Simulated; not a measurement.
# KFeF3: which magnetic order is lowest

Aim: find out whether KFeF3 carries moments, and which collinear order costs least.

Main program and level: unnamed code; PBEsol with U = 4.5 eV on Fe d; plane-wave spin-polarised DFT, collinear, PAW, self-consistent single point; PAW set soft_1.

## 1. The starting structure

It takes space group Pm-3m (No. 221, cubic). The conventional cell has a = 4.120 Å, b = 4.120 Å, c = 4.120 Å, α = 90.00°, β = 90.00°, γ = 90.00°. K has 12 F at 2.91 Å nearest. Nearest to Fe lie 6 F at 2.06 Å. Nearest to F lie 2 Fe at 2.06 Å and 4 K at 2.91 Å. Farther neighbours and most contacts between anions are not listed.

## 2. Start 1: ferro +

The first start has every moment pointing the same way.

File input.yaml:

```yaml
crystal:
  lattice:
    - [4.1198, 0.0, 0.0]
    - [0.0, 4.1198, 0.0]
    - [0.0, 0.0, 4.1198]
  atoms:
    - { symbol: K, position: [0.5, 0.5, 0.5] }
    - { symbol: Fe, position: [0.0, 0.0, 0.0], spin: 4.0 }
    - { symbol: F, position: [0.5, 0.0, 0.0] }
    - { symbol: F, position: [0.0, 0.5, 0.0] }
    - { symbol: F, position: [0.0, 0.0, 0.5] }
magnetization:
  spin_polarized: true
kpoints:
  mp_grid: { grid: [8, 8, 8] }
hamiltonian:
  xc: pbesol
  hubbard:
    sites: [{ species: Fe, l: d, u_eff: 4.5 }]
    projectors: ortho-atomic
  pseudopotentials: { kind: paw, paw: { folder: soft_1 }, xc_functional: pbe }
scf:
  occupations: { method: fermi_dirac, width: 0.05 }
checkpoint:
  write: ground.run
  compress: false
  write_wavefunctions: false
  write_every: 100000
```

The run is started by

```console
$ dft run input.yaml --threads 4 --pin off --max-ram 8192MiB --backend cpu --events-out ev --progress --plain --runs-dir out
```

Planned after this: order 2, typed as antiferro q=(1/2,1/2,1/2) +−; order 3, typed as antiferro q=(0,0,1/2) +−; order 4, typed as antiferro q=(0,1/2,1/2) +−; run 5 (ferro +); ranking; do the couplings give these energies?. Settings of the main run: cutoff 420 eV, 8×8×8 k-mesh, Fermi-Dirac occupations, smearing width 0.05 eV, start orbitals atoms, PAW set soft 1.

**Question.** What will these runs give for the largest site moment in that state?

Of the runs that finished, the antiferromagnetic state from the start «antiferro q=(1/2,1/2,1/2) +−» lies lowest, with moments up to 3.43 μB, 13 meV a magnetic atom below the next, another antiferromagnetic state. The moments on Fe change by no more than 1 % between the orders, so they keep their size. The couplings rank the orders as the self-consistent runs do; the largest miss is 0.964 meV, on an order at 43.0 meV.

| Quantity | Value |
| --- | --- |
| lowest state found | antiferromagnetic (started as antiferro q=(1/2,1/2,1/2) +−) |
| largest site moment in that state | 3.43 μB |
| net moment a cell in that state | 0 μB |
| next state | antiferromagnetic, 13.1 meV a magnetic atom higher |

Measured cost of this study's runs, whether or not they are used above (PBEsol+U, spin-polarised, KFeF3, cutoff 420 eV), all on 4 threads of Intel Xeon Platinum 8581C at 2.10GHz (Emerald Rapids), shared host:

| run | atoms | k-mesh | runs | wall time |
| --- | --- | --- | --- | --- |
| SCF | 5 | 8×8×8 | 2 | 11 to 68 s each |
| SCF | 10 | 4×8×8 | 1 | 11 s |
| SCF | 10 | 8×8×4 | 1 | 14 s |
| SCF | 10 | 8×4×8 | 1 | 14 s |
| SCF, exchange couplings and bands, from a saved state | 10 | 4×8×8 | 1 | 9.1 min |

Each time is that of one step. Some steps read the files of earlier runs, which need not all be listed here.

[Logs and program files are shortened in this print: banners, set-up blocks, solver, clock and traceback lines can be left out without a mark of their own.]

[Logs are printed without paths, hosts, clocks, repeated set-up lines and the standing remarks that a program may print on its own settings, such as how far it seeks lower states.]

[Hosts, paths, dates, database ids (printed as entryN), source tags and the programs' standing remarks are cut or masked in the printed files.]

[Where a cell is said to come from a database of computed structures, the database is the Materials Project.]
